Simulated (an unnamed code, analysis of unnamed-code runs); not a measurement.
# The vacancy V_H in MgH2 (P4_2/mnm) at charge +1, part 2 of 2

One charge state (+1) of a vacancy in MgH2 (P4_2/mnm), run in a cell of 72 host atoms with 1 H taken out.

unnamed code; plane-wave PAW DFT, LDA; relaxation and single points of a defect supercell at fixed charge in a uniform background.

So far: The starting structure; Relaxation, LDA.

**3. Single point**

Level of this step: plane-wave PAW DFT, LDA; single point of a charged defect supercell on the structure relaxed with LDA (unnamed code).

This run also reports how far each state near the gap is spread.

qp1.point/input.yaml

```yaml
crystal:
  checkpoint: "../qp1.relax_smeared.run"
  host: checkpoint
total_charge: 1
basis:
  ecutwfc: 420
  xc_grid: 2
hamiltonian:
  xc: lda
kpoints:
  mp_grid: { grid: [1, 1, 1] }
scf:
  occupations: { method: fermi_dirac, width: 0.01 }
  max_iter: 80
output:
  forces: true
  eigenvalues: true
  charged_corrections:
    epsilon: [4.16, 4.16, 4.21]
    static_epsilon: [11.89, 11.89, 8.5]
    defect_position: [0.402194, 0.597806, 0.5]
  eigenstates: { localisation: true }
  populations: true
  band_densities: [{ bands: [v1, v1] }, { bands: [c1, c1] }]
  write_density: true
  write_potential: true
  volumetric_format: npy
  elf: true
checkpoint:
  write: "../qp1.point.run"
  compress: false
  write_wavefunctions: false
  write_every: 100000
```

Command:

```console
$ dft run input.yaml --threads 4 --pin off --max-ram 7536MiB --backend cpu --events-out ev --progress --plain --runs-dir out
```

Numbers of over 12 decimals in the logs are rounded to 6 here.

The log of the run:

```text
[...]
crystal.checkpoint: the structure is that of <dir>, a `relax` run, at its step 5: its result, under lda at a charge of 1 e; 71 atoms read, 0 with a starting moment; no density is read with it (checkpoint.read); crystal.structure_sha256 for this input is
[...]
Crystal: 71 atoms, lattice volume = 699.899 Å³
Basis set: ecut = 420 eV, 13653 PW (Γ), exchange–correlation on 120×120×120 points (8 copies of the dense FFT grid, shifted against one another)
Bands: 214, of which v1, the nominal top of the filled ones, is band 143 counted from 1 (142 counted from 0)
Symmetry: 1 space group operations
[...]
k-points: 1
[...]
SCF iter   1: F=—  HF=-46390.015307 eV  |F-HF|=—  |Δ(HF+E_count)|=         —  Δρ=1.14e-2  dr2=8.24e-1  ethr=1.77e-3  ⟨swp⟩=6.0  Hψ=880  notcnv=0  defer=26
[...]
SCF iter   7: F=-46389.621087 eV  HF=-46389.621087 eV  |F-HF|=1.55e-9  |Δ(HF+E_count)|=   1.31e-8  Δρ=1.43e-6  dr2=1.38e-8  ethr=3.50e-11  ⟨swp⟩=23.0  Hψ=2067  notcnv=0
SCF 1 converged in 7 iterations: F = -46389.621087 eV  dr2 = 1.38e-8
[...]
SCF converged after 7 iterations
Free energy (F): -46389.621087 eV
[...]
Internal energy: -46389.621087 eV  (E = F + TS)
E sigma→0 (E₀):  -46389.621087 eV
Fermi energy:    3.582844 eV
[...]
--- Forces (eV/Å), atoms counted from 1 ---
  atom   1  Mg     0.00046349    -0.00125942    -0.00078495
  atom   2  Mg     0.00219838    -0.00248917     0.00007682
  [... 22 atoms left out ...]
  atom  25  Mg     0.00391178    -0.00490217     0.00021893
  [... 1 atom left out ...]
  atom  27  H      0.00013311    -0.00058830     0.00038477
  atom  28  H      0.00122572    -0.00062160     0.00105417
  [... 3 atoms left out ...]
  atom  32  H      0.00034551    -0.00221770    -0.00127991
  [... 1 atom left out ...]
  atom  34  H     -0.00008668     0.00054518    -0.00011353
  [... 12 atoms left out ...]
  atom  47  H     -0.00202436     0.00273975     0.00126628
  [... 13 atoms left out ...]
  atom  61  Mg    -0.00022873     0.00092920    -0.00428354
  [... 2 atoms left out ...]
  atom  64  H      0.00185052    -0.00193539    -0.00204479
  [... 2 atoms left out ...]
  atom  67  Mg     0.00075963    -0.00138191     0.00490720
  [... 2 atoms left out ...]
  atom  70  H      0.00091636    -0.00139504     0.00213920
  [... 1 atom left out ...]
  max |Σ_I F_I| component: 1.53e-6 eV/Å
[...]
F Makov-Payne    = n/a  (the rows are of the electrons' constant alone; dft place-levels tells what screens the charge)
[...]
--- Band table (eV) ---
[...]
--- Löwdin populations: 71 sites ---
  site symbol       q [e]
     0     Mg      8.5707
     1     Mg      8.5681
  [... 22 atoms left out ...]
    24     Mg      8.5883
  [... 1 atom left out ...]
    26      H      1.6612
    27      H      1.6613
  [... 3 atoms left out ...]
    31      H      1.6613
  [... 1 atom left out ...]
    33      H      1.6611
  [... 12 atoms left out ...]
    46      H      1.6435
  [... 13 atoms left out ...]
    60     Mg      8.5933
  [... 2 atoms left out ...]
    63      H      1.6572
  [... 2 atoms left out ...]
    66     Mg      8.5933
  [... 2 atoms left out ...]
    69      H      1.6573
  [... 1 atom left out ...]
  spilling = 0.006992 (of n_electrons = 286.000000)
--- Band densities, each state counted as filled ---
  window                                       electrons  max residual (eV)  cut levels
  bands: [v1, v1]                               2.000000             3.5e-9           0
  bands: [c1, c1]                               2.000000             9.3e-5           0
```

Run time: 2.5 s. Hardware: 4 threads of Intel Xeon Platinum 8488C (Sapphire Rapids), shared host; peak memory 0.83 GiB; 8.2 s of CPU time.

From eigenstates.tsv, first k-point; energies on the run's zero. The participation number counts the atoms that a state is spread over, of 71; bands count from 0.

```tsv
spin	band	energy (eV)	occupation	participation	largest share on	share
both	137	1.669	2.00	19.8	H22	0.09
both	138	1.687	2.00	16.3	H3	0.14
both	139	1.723	2.00	17.7	H32	0.08
both	140	1.750	2.00	18.1	H63	0.10
both	141	1.770	2.00	18.0	H59	0.08
both	142	1.772	2.00	20.6	H71	0.07
both	143	5.387	0.00	21.0	Mg67	0.10
both	144	6.463	0.00	58.5	H47	0.02
both	145	7.005	0.00	34.6	Mg61	0.06
both	146	7.056	0.00	47.2	H45	0.04
both	147	7.071	0.00	49.3	Mg55	0.04
```

Under LDA at the zone centre alone, the highest filled state is spread over 21 of 71 atoms, and the lowest empty one, 3.62 eV above it, is spread over 21 of 71 atoms.

Löwdin populations of the atoms near the centre, and their excess over far atoms of the same element, which can also hold differences between inequivalent host sites (the log counts sites from 0):

```tsv
atom	distance from the centre (Å)	electrons	excess
Mg25	2.18	8.588	0.022
Mg67	2.19	8.593	0.027
Mg61	2.19	8.593	0.027
H47	2.37	1.644	-0.023
H34	2.61	1.661	-0.006
H27	2.61	1.661	-0.006
H28	2.61	1.661	-0.006
H32	2.61	1.661	-0.006
```

Smooth density of the highest filled band in the ab plane at fractional z = 0.500, through the centre, with atoms of Mg and H within 0.45 Å of it.

Ten steps, logarithmic in the rise over the least value, from '_' (0.00 Å⁻³) to '@' (0.13 Å⁻³), each cell a mean:
```
______________________..--++####**==::..__________
______________________::==**@@@@%%++--::__________
______________________::==**%%@@%%**==::..________
______________________..--++####**++--::__________
________________________::--==++++==....__________
________________________....::----..__..__________
____________________________......__............__
______________________________________....::::....
______________________________________....::----..
________________________________________..::==--..
__..::....______________________________..::::..__
--======--..______________________________..____..
==**##**++--..__________________________________::
**%%@@%%**==::..______________________________..--
**%%@@@@**==::..______________________________..--
==**####**==::..________________________________::
--==++++==::..__________________________________..
..::----::__....__________________________________
__....................____________________________
______________....::::....________________________
______________..::----::..________________________
______________..::--==::__________________________
______________....::::____..::::....______________
________________________::--======::..____________
```
Columns run along a (8.9 Å), rows up along b (8.9 Å). Atoms in or near the plane, at fractional coordinates: Mg at (0.25, 0.25), H at (0.40, 0.10), H at (0.09, 0.40), Mg at (0.23, 0.77), H at (0.09, 0.91), Mg at (0.75, 0.25), H at (0.90, 0.10), H at (0.59, 0.41), Mg at (0.75, 0.75), H at (0.90, 0.60), H at (0.60, 0.91).

Smooth density of the lowest empty band in the ab plane at fractional z = 0.500, through the centre, with atoms of Mg and H within 0.45 Å of it.

Ten steps, logarithmic in the rise over the least value, from '0' (-0.06 × 1e-2 Å⁻³) to '9' (9.79 × 1e-2 Å⁻³), each cell a mean:
```
1111111111221122211111111
1111111111111134321111111
1111111112221134321111221
1111121133332112221112221
1111354455554311111012221
1111252577765431112002221
1111145788877653111112221
1111357899988764211112332
2112467899999875211113553
2112467899999875211114664
2112357889999874211113453
1111346789999863122111232
1111135678888633443211111
1232123566775357665321111
2343212344542378876421111
1233211122211467776421111
1122211111112456764321111
1111112111112345543422211
1111100111111234433433321
1111111112211112222334432
1112222234532111112345652
1122222245653111111235653
1111111234543111111123432
1111111123332111111111111
```
Columns run along a (8.9 Å), rows up along b (8.9 Å). Atoms in or near the plane, at fractional coordinates: Mg at (0.25, 0.25), H at (0.40, 0.10), H at (0.09, 0.40), Mg at (0.23, 0.77), H at (0.09, 0.91), Mg at (0.75, 0.25), H at (0.90, 0.10), H at (0.59, 0.41), Mg at (0.75, 0.75), H at (0.90, 0.60), H at (0.60, 0.91).

Valence density in the ab plane at fractional z = 0.500, through the centre, with atoms of Mg and H within 0.45 Å of it. It is the smooth field of the valence electrons, not physical close to the nuclei.

Ten steps, logarithmic in the rise over the least value, from '_' (0 e/Å³) to '@' (23 e/Å³), each cell a mean:
```
..::::....________________..::::..________________
..--==--..________________..----::..______________
..::--::..________________..----::..______________
__..::..::====..__________....::....::::__________
______..++%%%%++..____________....--####--________
______..++@@@@**..______________..**@@@@++..______
________--****--__________________++%%%%==..______
__________....____________________..----........__
________________________________________..::--::..
________________________________________..::----::
__________________________________________..::::..
____________________________....____________......
....::..__________________..::::..________________
..::--::..______________..::----::..______________
..::==--..________________::----::..______________
__..::::........__________....::........__________
____......++##++..______________..--****--________
________--%%@@%%--______________..**@@@@**..______
________::##%%##::________________++%%%%++..______
__________--==--........__________..====::......__
______________....::--::..______________..::--::..
________________..--==::..______________..::==--::
________________..::::::..________________..::::..
......____________........__..______________......
```
Columns run along a (8.9 Å), rows up along b (8.9 Å). Atoms in or near the plane, at fractional coordinates: Mg at (0.25, 0.25), H at (0.40, 0.10), H at (0.09, 0.40), Mg at (0.23, 0.77), H at (0.09, 0.91), Mg at (0.75, 0.25), H at (0.90, 0.10), H at (0.59, 0.41), Mg at (0.75, 0.75), H at (0.90, 0.60), H at (0.60, 0.91).

From the caveats of place-levels on the LDA run of this state at the zone centre alone, each cut to its opening words:

- charge +1: its only k-point is the zone centre, where a defect's energies can be off by tenths of an eV or more
- charge +1: its displacements don't fall off away from the defect: farther atoms stand 0.05 Å off the host's places

**4. What came out**

* charge: +1
* total moment: none, the run has no spin polarisation
* energy gained in the first finished relaxation of this state as set up: 1.21 eV, from the randomly displaced start
* largest displacement from the ideal sites: 0.28 Å
* atoms nearest to the centre: Mg 2.18, Mg 2.19, Mg 2.19, H 2.37, H 2.61, H 2.61, H 2.61, H 2.61, H 2.64, H 2.64, H 2.64, H 2.64 Å
* correction by place-levels, image charge and alignment (LDA): 0.18 eV
* highest filled state at the first k-point: spread over 21 of 71 atoms
* lowest empty state at the first k-point: 3.62 eV above it, spread over 21 of 71 atoms

In words: At charge +1 the cell relaxes by 1.21 eV from its start (a figure that depends in part on that start) in its first finished relaxation; after the last one (LDA) atoms stand up to 0.28 Å from the ideal sites; at the first k-point the highest filled state is spread over 21 of 71 atoms and the lowest empty one lies 3.62 eV above it. place-levels (LDA) holds charge +1 at 0 μB, and puts (+1/0) at 2.53 eV above the valence top, with a gap of 3.39 eV. The energy fell by 1.215 eV from the randomly displaced start; against the sites as typed, Mg25 ends farthest off, by 0.28 Å, once the mean shift is taken out. Against a neutral run at the same places, place-levels reads the difference in charge as narrow (1.45 Å where it is widest against the cell, wide from 1.53 Å); the carrier so read can be that of either run. Limits: sampling at the zone centre alone can move energies of charged and open-shell states by tenths of an eV or more in cells of this size; the images are only 8.9 Å apart; LDA makes the gap too small and tends to spread out bound carriers.

[Logs are printed without paths, hosts, clocks, repeated set-up lines and the standing remarks that a program may print on its own settings, such as how far it seeks lower states.]

[Hosts, paths, dates, database ids (printed as entryN), source tags and the programs' standing remarks are cut or masked in the printed files.]

[A defect's name tells the site on which it was built; relaxed atoms can leave that site.]

[For some hosts the program warned that the k-mesh of the response run may be too coarse for force constants and the static dielectric constant; such warnings are not shown here.]
